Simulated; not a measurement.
# Lu_Al (+1) in a 80-atom cell of Al2O3 (R-3c)

Wanted: the geometry of Lu_Al at charge +1 in Al2O3 (R-3c), and the states that it brings. We take a cell of 80 host atoms with 1 Al taken out and 1 Lu put in.

Main program and level: unnamed code; plane-wave PAW DFT, PBEsol; relaxation and single points of a defect supercell at fixed charge in a uniform background.

### Step 1. Starting point

The cell holds 80 atoms: 31 Al, 1 Lu and 48 O. Cell: a = 10.278 Å, b = 10.278 Å, c = 10.278 Å, α = 55.3°, β = 55.3°, γ = 55.3°. It derives from Al2O3 (space group R-3c). Nearest the centre at fractional (0.426, 0.426, 0.426): Lu2 at 0.00 Å, O49 at 1.86 Å, O20 at 1.86 Å, O26 at 1.86 Å, O47 at 1.97 Å, O25 at 1.97 Å, O18 at 1.97 Å, Al1 at 2.66 Å. The cell carries charge +1.

Structure file:

```xyz
80
Lattice="4.7733 2.7559 8.6752 -4.7733 2.7559 8.6752 0.0000 -5.5117 8.6752" Properties=species:S:1:pos:R:3 pbc="T T T"
Al    0.0000    0.0000    8.4317
Lu    0.0000    0.0000   11.0876
Al    0.0000    0.0000    1.9253
Al    0.0000    0.0000    4.5811
O     0.9268   -1.3779    5.4220
O     1.6567    0.1137    7.5908
O    -1.6567   -0.1137    5.4220
O     0.7299    1.4916    5.4220
O    -0.7299   -1.4916    7.5908
O    -0.9268    1.3779    7.5908
Al    0.0000   -2.7559   12.7694
Al    0.0000   -2.7559   15.4252
Al    0.0000   -2.7559    6.2629
Al    0.0000   -2.7559    8.9188
O     0.9268   -4.1338    9.7597
O     1.6567   -2.6422   11.9285
O    -1.6567   -2.8696    9.7597
O     0.7299   -1.2642    9.7597
O    -0.7299   -4.2475   11.9285
O    -0.9268   -1.3779   11.9285
Al   -2.3867    1.3779   12.7694
Al   -2.3867    1.3779   15.4252
Al   -2.3867    1.3779    6.2629
Al   -2.3867    1.3779    8.9188
O    -1.4598    0.0000    9.7597
O    -0.7299    1.4916   11.9285
O    -4.0434    1.2642    9.7597
O    -1.6567    2.8696    9.7597
O    -3.1166   -0.1137   11.9285
O    -3.3135    2.7559   11.9285
Al   -2.3867   -1.3779   17.1070
Al   -2.3867   -1.3779   19.7628
Al   -2.3867   -1.3779   10.6005
Al   -2.3867   -1.3779   13.2564
O    -1.4598   -2.7559   14.0973
O    -0.7299   -1.2642   16.2661
O    -4.0434   -1.4916   14.0973
O    -1.6567    0.1137   14.0973
O    -3.1166   -2.8696   16.2661
O    -3.3135    0.0000   16.2661
Al    2.3867    1.3779   12.7694
Al    2.3867    1.3779   15.4252
Al    2.3867    1.3779    6.2629
Al    2.3867    1.3779    8.9188
O     3.3135    0.0000    9.7597
O     4.0434    1.4916   11.9285
O     0.7299    1.2642    9.7597
O     3.1166    2.8696    9.7597
O     1.6567   -0.1137   11.9285
O     1.4598    2.7559   11.9285
Al    2.3867   -1.3779   17.1070
Al    2.3867   -1.3779   19.7628
Al    2.3867   -1.3779   10.6005
Al    2.3867   -1.3779   13.2564
O     3.3135   -2.7559   14.0973
O     4.0434   -1.2642   16.2661
O     0.7299   -1.4916   14.0973
O     3.1166    0.1137   14.0973
O     1.6567   -2.8696   16.2661
O     1.4598    0.0000   16.2661
Al    0.0000    2.7559   17.1070
Al    0.0000    2.7559   19.7628
Al    0.0000    2.7559   10.6005
Al    0.0000    2.7559   13.2564
O     0.9268    1.3779   14.0973
O     1.6567    2.8696   16.2661
O    -1.6567    2.6422   14.0973
O     0.7299    4.2475   14.0973
O    -0.7299    1.2642   16.2661
O    -0.9268    4.1338   16.2661
Al    0.0000    0.0000   21.4446
Al    0.0000    0.0000   24.1004
Al    0.0000    0.0000   14.9382
Al    0.0000    0.0000   17.5940
O     0.9268   -1.3779   18.4349
O     1.6567    0.1137   20.6037
O    -1.6567   -0.1137   18.4349
O     0.7299    1.4916   18.4349
O    -0.7299   -1.4916   20.6037
O    -0.9268    1.3779   20.6037
```

The host's dielectric constants go in as inputs: (3.29, 3.29, 3.26) for the electrons alone, (9.66, 9.66, 11.75) with the ions, from a response run on this crystal (DFPT, PBEsol) at that run's own cell.

The cell's shortest repeat is 9.5 Å.

The run is spin-polarised, with the moment locked to 1 μB.

### Step 2. Relaxation, PBEsol

Each atom starts 0.05 Å or so off its site in a random direction: a symmetric start keeps its symmetry, and would miss off-centre moves and Jahn–Teller distortions. Forces are taken at one point at (¼, ¼, ¼). The cell holds 1 electron fewer than the neutral one, with a uniform background that keeps it neutral on the whole. The electron count is odd, so at least one spin is unpaired; this run locks the moment at 1 μB.

qp1_M1.relax/input.yaml

```yaml
crystal:
  lattice:
    - [2.38665266, 1.37793456, 4.33762254]
    - [-2.38665266, 1.37793456, 4.33762254]
    - [0.0, -2.75586912, 4.33762254]
  atoms:
    - { symbol: Al, position: [0.6479532, 0.6479532, 0.6479532] }
    - { symbol: Al, position: [0.8520468, 0.8520468, 0.8520468] }
    - { symbol: Al, position: [0.1479532, 0.1479532, 0.1479532] }
    - { symbol: Al, position: [0.3520468, 0.3520468, 0.3520468] }
    - { symbol: O, position: [0.44416831, 0.05583169, 0.75] }
    - { symbol: O, position: [0.94416831, 0.25, 0.55583169] }
    - { symbol: O, position: [0.05583169, 0.75, 0.44416831] }
    - { symbol: O, position: [0.75, 0.44416831, 0.05583169] }
    - { symbol: O, position: [0.25, 0.55583169, 0.94416831] }
    - { symbol: O, position: [0.55583169, 0.94416831, 0.25] }
  supercell: [2, 2, 2]
  defects: [{ substitution: { at: 1, symbol: Lu } }]
total_charge: 1
basis:
  ecutwfc: 420
  xc_grid: 2
hamiltonian:
  xc: pbesol
  pseudopotentials: { kind: paw, paw: { folder: soft_1 }, xc_functional: pbe }
kpoints:
  mp_grid: { grid: [1, 1, 1], shift: [0.25, 0.25, 0.25] }
magnetization:
  spin_polarized: true
  initial_magnetization: 1
  spin_locking: { lock_magnetization: hard }
scf:
  occupations: { method: fixed }
  max_iter: 60
output:
  forces: true
  charged_corrections: { epsilon: [3.29, 3.29, 3.26], static_epsilon: [9.66, 9.66, 11.75] }
relax:
  f_tol: 0.02
  max_steps: 80
  random_displacement: { amplitude: 0.05, seed: 568 }
checkpoint:
  write: "../qp1_M1.relax.run"
  compress: false
  write_wavefunctions: true
  write_every: 100000
```

The run is started by

```sh
dft run input.yaml --threads 4 --pin off --max-ram 7536MiB --backend cpu --events-out ev --progress --plain --runs-dir out
```

Numbers of over 12 decimals in the logs are rounded to 6 here.

Log:

```text
[... repeated set-up lines and file paths are left out, and long positions are rounded to six places ...]
Engine: dft, aarch64-unknown-linux-gnu
Pseudopotentials: kind: paw
Pseudopotential: Al, paw, valence charge 3, recommended cutoff 420 eV (normal), soft_1/Al.paw
Pseudopotential: Lu, paw, valence charge 25, recommended cutoff 420 eV (normal), soft_1/Lu.paw
Pseudopotential: O, paw, valence charge 6, recommended cutoff 420 eV (normal), soft_1/O.paw
Functional definition: PBEsol
  exchange = pbesol_x
  correlation = pbesol_c
Crystal: 80 atoms, lattice volume = 684.717 Å³
Basis set: ecut = 420 eV, 13355 PW (Γ), exchange–correlation on 144×144×144 points (8 copies of the dense FFT grid, shifted against one another)
Bands: 283, of which v1, the nominal top of the filled ones, is band 203 counted from 1 (202 counted from 0)
Symmetry: 1 space group operations
k-points: 1
Non-local potential: Al, projectors of the file, l = 0: 2, l = 1: 2, l = 2: 1
Non-local potential: Lu, projectors of the file, l = 0: 3, l = 1: 2, l = 2: 2, l = 3: 3
Non-local potential: O, projectors of the file, l = 0: 2, l = 1: 2, l = 2: 1
PAW form: soft (Blöchl's): semilocal exchange-correlation on the pseudo side does not see the compensation charge
PAW frozen core: Al, regenerated for the run's functional, and the local potential with it (the file was generated under x = pbe(κ = 0.804, μ = 0.219515), c = pbe(β = 0.066725))
PAW frozen core: Lu, regenerated for the run's functional, and the local potential with it (the file was generated under x = pbe(κ = 0.804, μ = 0.219515), c = pbe(β = 0.066725))
PAW frozen core: O, regenerated for the run's functional, and the local potential with it (the file was generated under x = pbe(κ = 0.804, μ = 0.219515), c = pbe(β = 0.066725))
PAW one-centre angular grid: Al, 110 points (default); XC on 64 Gauss nodes
PAW one-centre angular grid: Lu, 590 points (default); XC on 64 Gauss nodes
PAW one-centre angular grid: O, 110 points (default); XC on 64 Gauss nodes
Initial density: superposition of atomic densities (chi_scale 0.1, normalization cell, long waves kept (reshape's long-wave potential 0.61 eV rms))
Starting moments: Σ|m| = 1 μB on 80 of 80 sites
Initial wavefunctions: pseudopotential atomic-orbital guess
Functional: x = pbesol(κ = 0.804, μ = 0.123457), c = pbesol(β = 0.046)
SCF iter   1: F=—  HF=-57983.626070 eV  |F-HF|=—  |Δ(HF+E_count)|=         —  Δρ=8.29e-2 (↑8.25e-2 ↓8.29e-2)  dr2=5.31e2  dr2_m=1.02e-1  M=1.000 μB ∫|m|=1.008 μB  β_m=0.30  ethr=3.10e-3  ⟨swp⟩=4.0  Hψ=2234  notcnv=0  defer=154
preconditioner: auto → Resta (q_TF=auto, 2.500 Å⁻¹)  ε∞=3.4  [insulator: Δε(μ)=0.030 eV  Ē_g=18.195 eV  n_scr=174 (ndim 8)  ℏωp=28.3 eV  f_vac=0.000  ε∞_Penn≈3.4]
spin=Collinear: Resta preconditioning applied to the charge; magnetization (m = ρ↑ − ρ↓) channel mixes plain (no charge-response kernel on spin).
SCF iter   2: F=—  HF=-57934.165323 eV  |F-HF|=—  |Δ(HF+E_count)|=    4.95e1  Δρ=3.89e-2 (↑3.77e-2 ↓3.89e-2)  dr2=4.27e1  dr2_m=1.67e-1  M=1.000 μB ∫|m|=1.041 μB  β_m=0.33  ethr=3.10e-3  ⟨swp⟩=4.5  Hψ=1204  notcnv=0  defer=154
SCF iter   3: F=—  HF=-57922.609265 eV  |F-HF|=—  |Δ(HF+E_count)|=    1.16e1  Δρ=2.17e-2 (↑2.10e-2 ↓2.17e-2)  dr2=1.16e1  dr2_m=7.87e-2  M=1.000 μB ∫|m|=1.080 μB  β_m=0.40  ethr=3.10e-3  ⟨swp⟩=3.5  Hψ=1019  notcnv=0  defer=157
SCF iter   4: F=—  HF=-57920.347851 eV  |F-HF|=—  |Δ(HF+E_count)|=    2.26e0  Δρ=1.93e-2 (↑1.15e-2 ↓1.93e-2)  dr2=2.99e0  dr2_m=4.27e-1  M=1.000 μB ∫|m|=1.110 μB  β_m=0.44  ethr=2.87e-3  ⟨swp⟩=2.5  Hψ=999  notcnv=0  defer=156
SCF iter   5: F=—  HF=-57920.536573 eV  |F-HF|=—  |Δ(HF+E_count)|=   1.89e-1  Δρ=1.26e-2 (↑6.91e-3 ↓1.26e-2)  dr2=1.65e0  dr2_m=1.47e-1  M=1.000 μB ∫|m|=1.083 μB  β_m=0.44  ethr=7.38e-4  ⟨swp⟩=3.5  Hψ=906  notcnv=0  defer=157
SCF iter   6: F=—  HF=-57920.452393 eV  |F-HF|=—  |Δ(HF+E_count)|=   8.42e-2  Δρ=1.01e-2 (↑3.70e-3 ↓1.01e-2)  dr2=9.12e-1  dr2_m=1.15e-1  M=1.000 μB ∫|m|=1.087 μB  β_m=0.46  ethr=4.07e-4  ⟨swp⟩=2.5  Hψ=992  notcnv=0  defer=157
SCF iter   7: F=—  HF=-57920.494658 eV  |F-HF|=—  |Δ(HF+E_count)|=   4.23e-2  Δρ=8.65e-3 (↑2.58e-3 ↓8.65e-3)  dr2=6.80e-1  dr2_m=7.58e-2  M=1.000 μB ∫|m|=1.083 μB  β_m=0.42  ethr=2.25e-4  ⟨swp⟩=3.0  Hψ=827  notcnv=0  defer=157
SCF iter   8: F=—  HF=-57920.410128 eV  |F-HF|=—  |Δ(HF+E_count)|=   8.45e-2  Δρ=3.82e-3 (↑1.07e-3 ↓3.82e-3)  dr2=1.07e-1  dr2_m=2.25e-2  M=1.000 μB ∫|m|=1.068 μB  β_m=0.43  ethr=1.68e-4  ⟨swp⟩=3.0  Hψ=667  notcnv=0  defer=157
SCF iter   9: F=—  HF=-57920.418524 eV  |F-HF|=—  |Δ(HF+E_count)|=   8.40e-3  Δρ=6.12e-3 (↑1.03e-3 ↓6.12e-3)  dr2=2.72e-1  dr2_m=4.95e-2  M=1.000 μB ∫|m|=1.074 μB  β_m=0.33  ethr=2.65e-5  ⟨swp⟩=2.5  Hψ=988  notcnv=0  defer=157  recentre
SCF iter  10: F=—  HF=-57920.399278 eV  |F-HF|=—  |Δ(HF+E_count)|=   1.92e-2  Δρ=2.18e-3 (↑5.60e-4 ↓2.18e-3)  dr2=2.36e-2  dr2_m=8.85e-3  M=1.000 μB ∫|m|=1.065 μB  β_m=0.49  ethr=2.65e-5  ⟨swp⟩=3.0  Hψ=827  notcnv=0  defer=157
SCF iter  11: F=—  HF=-57920.399131 eV  |F-HF|=—  |Δ(HF+E_count)|=   1.47e-4  Δρ=1.28e-3 (↑2.68e-4 ↓1.28e-3)  dr2=9.13e-3  dr2_m=2.73e-3  M=1.000 μB ∫|m|=1.065 μB  β_m=0.66  ethr=5.82e-6  ⟨swp⟩=2.5  Hψ=825  notcnv=0  defer=157
SCF iter  12: F=—  HF=-57920.399754 eV  |F-HF|=—  |Δ(HF+E_count)|=   6.23e-4  Δρ=3.96e-4 (↑9.77e-5 ↓3.96e-4)  dr2=1.18e-3  dr2_m=2.14e-4  M=1.000 μB ∫|m|=1.066 μB  β_m=0.65  ethr=2.25e-6  ⟨swp⟩=2.5  Hψ=973  notcnv=0  defer=157
SCF iter  13: F=—  HF=-57920.399731 eV  |F-HF|=—  |Δ(HF+E_count)|=   2.32e-5  Δρ=3.37e-4 (↑3.62e-5 ↓3.37e-4)  dr2=7.61e-4  dr2_m=1.72e-4  M=1.000 μB ∫|m|=1.067 μB  β_m=0.61  ethr=2.91e-7  ⟨swp⟩=2.0  Hψ=577  notcnv=0  defer=157
SCF iter  14: F=—  HF=-57920.399716 eV  |F-HF|=—  |Δ(HF+E_count)|=   1.47e-5  Δρ=1.47e-4 (↑2.00e-5 ↓1.47e-4)  dr2=1.39e-4  dr2_m=3.31e-5  M=1.000 μB ∫|m|=1.067 μB  β_m=0.57  ethr=1.88e-7  ⟨swp⟩=2.0  Hψ=464  notcnv=0  defer=157
SCF iter  15: F=—  HF=-57920.399705 eV  |F-HF|=—  |Δ(HF+E_count)|=   1.06e-5  Δρ=5.82e-5 (↑1.50e-5 ↓5.82e-5)  dr2=3.07e-5  dr2_m=3.91e-6  M=1.000 μB ∫|m|=1.067 μB  β_m=0.51  ethr=3.44e-8  ⟨swp⟩=2.0  Hψ=821  notcnv=0  defer=157
SCF iter  16: F=—  HF=-57920.399703 eV  |F-HF|=—  |Δ(HF+E_count)|=   1.83e-6  Δρ=1.86e-5 (↑6.36e-6 ↓1.86e-5)  dr2=2.68e-6  dr2_m=4.90e-7  M=1.000 μB ∫|m|=1.067 μB  β_m=0.53  ethr=2.47e-9  ⟨swp⟩=4.0  Hψ=1788  notcnv=0
SCF iter  17: F=—  HF=-57920.399704 eV  |F-HF|=—  |Δ(HF+E_count)|=   1.67e-7  Δρ=8.00e-6 (↑3.51e-6 ↓8.00e-6)  dr2=6.14e-7  dr2_m=8.34e-8  M=1.000 μB ∫|m|=1.067 μB  β_m=0.57  ethr=6.62e-10  ⟨swp⟩=3.0  Hψ=1384  notcnv=0
[...]
relax step   4: F+E_penalty+E_count = -57925.91779792 eV  Δ(F+E_penalty+E_count) = -1.098e-1 eV  max|allowed force component| = 3.510e-1 eV/Å  Δτ_max = 0.0440 Å  (11 SCF iters, dr2 threshold 2.22e-5 eV, accepted)
relax step   5: F+E_penalty+E_count = -57925.92637863 eV  Δ(F+E_penalty+E_count) = -8.581e-3 eV  max|allowed force component| = 3.216e-2 eV/Å  Δτ_max = 0.0330 Å  (10 SCF iters, dr2 threshold 1.27e-5 eV, accepted)
SCF iter   1: F=—  HF=-57925.926221 eV  |F-HF|=—  |Δ(HF+E_count)|=         —  Δρ=1.09e-4 (↑9.41e-5 ↓1.09e-4)  dr2=2.30e-4  dr2_m=7.44e-6  M=1.000 μB ∫|m|=1.082 μB  β_m=0.30  ethr=7.99e-6  ⟨swp⟩=4.0  Hψ=794  notcnv=0  defer=157
SCF iter   2: F=—  HF=-57925.926183 eV  |F-HF|=—  |Δ(HF+E_count)|=   3.75e-5  Δρ=7.67e-5 (↑5.87e-5 ↓7.67e-5)  dr2=1.10e-4  dr2_m=4.38e-6  M=1.000 μB ∫|m|=1.082 μB  β_m=0.41  ethr=5.69e-8  ⟨swp⟩=2.0  Hψ=987  notcnv=0  defer=155
SCF iter   3: F=—  HF=-57925.926174 eV  |F-HF|=—  |Δ(HF+E_count)|=   9.00e-6  Δρ=1.34e-4 (↑3.31e-5 ↓1.34e-4)  dr2=1.69e-4  dr2_m=2.46e-5  M=1.000 μB ∫|m|=1.082 μB  β_m=0.37  ethr=2.71e-8  ⟨swp⟩=2.0  Hψ=821  notcnv=0  defer=152
SCF iter   4: F=—  HF=-57925.926157 eV  |F-HF|=—  |Δ(HF+E_count)|=   1.66e-5  Δρ=2.15e-5 (↑1.79e-5 ↓2.15e-5)  dr2=7.24e-6  dr2_m=3.03e-7  M=1.000 μB ∫|m|=1.082 μB  β_m=0.54  ethr=2.71e-8  ⟨swp⟩=2.0  Hψ=623  notcnv=0  defer=155
SCF iter   5: F=—  HF=-57925.926647 eV  |F-HF|=—  |Δ(HF+E_count)|=   4.90e-4  Δρ=1.36e-5 (↑8.69e-6 ↓1.36e-5)  dr2=2.41e-6  dr2_m=1.14e-7  M=1.000 μB ∫|m|=1.082 μB  β_m=0.50  ethr=1.79e-9  ⟨swp⟩=2.0  Hψ=821  notcnv=0  defer=150
SCF iter   6: F=—  HF=-57925.926647 eV  |F-HF|=—  |Δ(HF+E_count)|=   3.02e-7  Δρ=9.49e-6 (↑3.35e-6 ↓9.49e-6)  dr2=9.29e-7  dr2_m=9.04e-8  M=1.000 μB ∫|m|=1.082 μB  β_m=0.39  ethr=5.96e-10  ⟨swp⟩=2.0  Hψ=821  notcnv=0  defer=150
SCF iter   7: F=—  HF=-57925.926646 eV  |F-HF|=—  |Δ(HF+E_count)|=   2.47e-7  Δρ=4.06e-6 (↑1.63e-6 ↓4.06e-6)  dr2=1.61e-7  dr2_m=2.16e-8  M=1.000 μB ∫|m|=1.082 μB  β_m=0.41  ethr=2.29e-10  ⟨swp⟩=2.0  Hψ=821  notcnv=0  defer=150
SCF iter   8: F=—  HF=-57925.926646 eV  |F-HF|=—  |Δ(HF+E_count)|=  6.55e-11  Δρ=3.81e-6 (↑1.17e-6 ↓3.81e-6)  dr2=1.41e-7  dr2_m=1.72e-8  M=1.000 μB ∫|m|=1.082 μB  β_m=0.37  ethr=2.47e-11  ⟨swp⟩=3.0  Hψ=1384  notcnv=0
iter 9 did not close the SCF: its close was put off for a magnetic moment that had not settled (scf_convergence_deferred on its scf_iter line)
SCF iter   9: F=-57925.926646 eV  HF=-57925.926646 eV  |F-HF|=5.62e-9  |Δ(HF+E_count)|=   6.16e-9  Δρ=1.15e-6 (↑7.29e-7 ↓1.15e-6)  dr2=1.72e-8  dr2_m=9.77e-10  M=1.000 μB ∫|m|=1.082 μB  β_m=0.47  ethr=2.47e-11  ⟨swp⟩=2.0  Hψ=1391  notcnv=0
SCF iter  10: F=-57925.926646 eV  HF=-57925.926646 eV  |F-HF|=9.46e-10  |Δ(HF+E_count)|=   1.45e-9  Δρ=4.80e-7 (↑3.82e-7 ↓4.80e-7)  dr2=3.76e-9  dr2_m=1.70e-10  M=1.000 μB ∫|m|=1.082 μB  ethr=4.25e-12  ⟨swp⟩=1.0  Hψ=1395  notcnv=0
SCF 6 converged in 10 iterations: F = -57925.926646 eV  dr2 = 3.76e-9
relax step   6: F+E_penalty+E_count = -57925.92664642 eV  Δ(F+E_penalty+E_count) = -2.678e-4 eV  max|allowed force component| = 4.490e-3 eV/Å  Δτ_max = 0.0016 Å  (10 SCF iters, accepted)
NSCF: frozen V_eff on 1 k-points
the band table was solved once a step of the walk had ended and its energy, with any forces and stress, was formed, with the checks that follow a solve (2772 applications of the Hamiltonian). They found nothing against the state; [...]
SCF converged after 10 iterations
Stability checked in part: among states of this total moment the steps that led to this state did not find it unstable. No probe was made; neither looks for a lower state of another moment (fixed_total_moment; see scf.lower_state_search)
Magnetization: 1.0000 μB (203.0000 up, 202.0000 down)
Absolute magnetization: 1.0847 μB (∫|ρ↑−ρ↓|, with the PAW one-centre terms)
Spin contamination: 0.0004 ħ² per cell (⟨S²⟩ above its minimum at these occupations)
Per-site moments (μB) at R_I (Å): [(-0.000486291, 0.764252), (0.077041, 0.840390), (-0.000102976, 0.768013), [... 77 left out ...]
Free energy (F): -57925.926646 eV
Harris-Foulkes:  -57925.926646 eV  (|F-HF|=9.46e-10)
Internal energy: -57925.926646 eV  (E = F + TS)
E sigma→0 (E₀):  -57925.926646 eV
Fermi energy:    8.041824 (↑ 7.958798, ↓ 8.041824) eV
--- Per-component energies (eV) ---
  E_band       = 511.436090
  E_kinetic    = 9491.085783
  E_local      = -24636.127652  (includes V_loc(G=0)·N_el)
  E_nonlocal   = 3499.241036
  E_hartree    = 9866.615722
  E_xc         = -4845.062768
  E_vxc        = -5632.145432  (∫ρ·V_xc dr)
  E_paw        = -29020.662903  (= ΣΔE_a)
  E_vpaw       = -1943.886531  (= ΣTr[D̂ρ^β])
  E_aug_tail   = 0.037989  (compensation charges beyond the density's cutoff)
  E_ewald      = -22284.532869
  E_core_change = 3.479015  (= ΣΔE_core)
  E_smearing   = -0.000000  (= −TS)
  E_closure    = 0.000000  (closes the sum)
  E_deformation_potential = 19.056328  (in the stress; not in F)
  Σ components = -57925.926646   (vs F -57925.926646, Δ=0.00e0)
--- Forces (eV/Å), atoms counted from 1 ---
  atom   1  Al     0.00052602     0.00077916     0.00398613
  atom   2  Lu     0.00113779     0.00255499     0.00229728
  [... 15 atoms left out ...]
  atom  18  O     -0.00045876    -0.00158735     0.00048287
  [... 1 atom left out ...]
  atom  20  O     -0.00161035    -0.00282698    -0.00185632
  [... 4 atoms left out ...]
  atom  25  O     -0.00057488     0.00022073     0.00059136
  atom  26  O      0.00053637     0.00156297    -0.00212026
  [... 20 atoms left out ...]
  atom  47  O      0.00077941     0.00035958     0.00142807
  [... 1 atom left out ...]
  atom  49  O      0.00008443     0.00000809    -0.00167126
  [... 3 atoms left out ...]
  atom  53  Al     0.00227115    -0.00027606     0.00154511
  [... 9 atoms left out ...]
  atom  63  Al     0.00007312     0.00055378     0.00174755
  [... 17 atoms left out ...]
  max |Σ_I F_I| component: 4.66e-5 eV/Å
--- Charged-cell corrections in eV (Makov–Payne, q = +1.000 e, ε = [9.660, 9.660, 11.750]) ---
  F (periodic)     = -57925.926646  (uncorrected; the corrections below are reported, never added to it)
  E_corr1          = +0.228800  (monopole, q²α_M/2ε̄L, of the cell on which ε is isotropic)
  F Makov-Payne    = -57925.697847  (F + E_corr1; no measured alignment; for a localised charge, not one spread in a band: unchecked)
  no potential alignment in this run, which stands beside a crystal: run the host's input off dft write-host-input, and read the two finished runs by dft place-levels (neither reads a slab, a wire or a sheet, whose cell leaves a vacuum)
--- Band table (eV) ---
  k-point 0 ↑: bands = ["-44.8233", "-16.0984", "-16.0980", "-15.9589", [... 275 left out ...] "20.7788", "20.8792", "20.9200", "21.0632"]
  k-point 0 ↓: bands = ["-44.7907", "-16.0727", "-16.0725", "-15.9342", [... 275 left out ...] "20.7875", "20.8870", "20.9284", "21.0691"]
--- Relaxed structure (6 steps of the walk, 6 accepted, 0 SCFs on fresh bases) ---
  F+E_penalty+E_count = -57925.92664642 eV   max|allowed force component| = 4.490e-3 eV/Å
  atoms:
    - { symbol: Al, position: [0.322931, 0.323259, 0.323339] }
    - { symbol: Lu, position: [0.433136, 0.433435, 0.433513] }
    [... 15 atoms left out ...]
    - { symbol: O, position: [0.378337, 0.209621, 0.528357] }
    [... 1 atom left out ...]
    - { symbol: O, position: [0.251784, 0.473348, 0.653617] }
    [... 4 atoms left out ...]
    - { symbol: O, position: [0.209284, 0.528284, 0.378755] }
    - { symbol: O, position: [0.473001, 0.653577, 0.252161] }
    [... 20 atoms left out ...]
    - { symbol: O, position: [0.527942, 0.378673, 0.209687] }
    [... 1 atom left out ...]
    - { symbol: O, position: [0.653258, 0.252070, 0.473420] }
    [... 3 atoms left out ...]
    - { symbol: Al, position: [0.578490, 0.063887, 0.576387] }
    [... 9 atoms left out ...]
    - { symbol: Al, position: [0.575968, 0.578828, 0.063958] }
    [... 17 atoms left out ...]
```

The job ended after 2.8 min (4 threads of Arm Neoverse V2, shared host; peak memory 2.4 GiB).

Step by step:

```csv
step,energy less that of the first step (eV),largest force component (eV/Å)
1,0.0000,7.4293
2,-4.3472,1.8576
3,-5.4083,0.5954
4,-5.5181,0.3510
5,-5.5267,0.0322
6,-5.5269,0.0045
```

The atoms that moved most (Å, from the sites as typed, ahead of the random displacement, the mean shift of all atoms taken out):

| atom | dx | dy | dz | length |
| --- | --- | --- | --- | --- |
| O49 | 0.260 | 0.001 | 0.037 | 0.262 |
| O26 | -0.130 | 0.225 | 0.036 | 0.262 |
| O20 | -0.129 | -0.225 | 0.037 | 0.262 |
| Lu2 | 0.000 | 0.000 | 0.195 | 0.195 |
| O47 | -0.016 | 0.080 | -0.071 | 0.108 |
| O25 | -0.061 | -0.054 | -0.071 | 0.108 |
| O18 | 0.077 | -0.026 | -0.071 | 0.108 |
| Al63 | -0.012 | 0.075 | -0.023 | 0.080 |

The largest force component ends at 0.0045 eV/Å, within the tolerance of 0.02 eV/Å. The energy fell by 5.53 eV, counted from the randomly displaced start.

Neighbours of Lu2 at the end:

| atom | distance (Å) |
| --- | --- |
| O20 | 2.037 |
| O26 | 2.037 |
| O49 | 2.037 |
| O18 | 2.204 |
| O47 | 2.204 |
| O25 | 2.204 |
| Al1 | 2.868 |
| Al53 | 2.918 |
| Al63 | 2.918 |
| Al33 | 2.918 |

[end of part 1 of 2]

[Logs are printed without paths, hosts, clocks, repeated set-up lines and the standing remarks that a program may print on its own settings, such as how far it seeks lower states.]

[Hosts, paths, dates, database ids (printed as entryN), source tags and the programs' standing remarks are cut or masked in the printed files.]

[A defect's name tells the site on which it was built; relaxed atoms can leave that site.]

[For some hosts the program warned that the k-mesh of the response run may be too coarse for force constants and the static dielectric constant; such warnings are not shown here.]
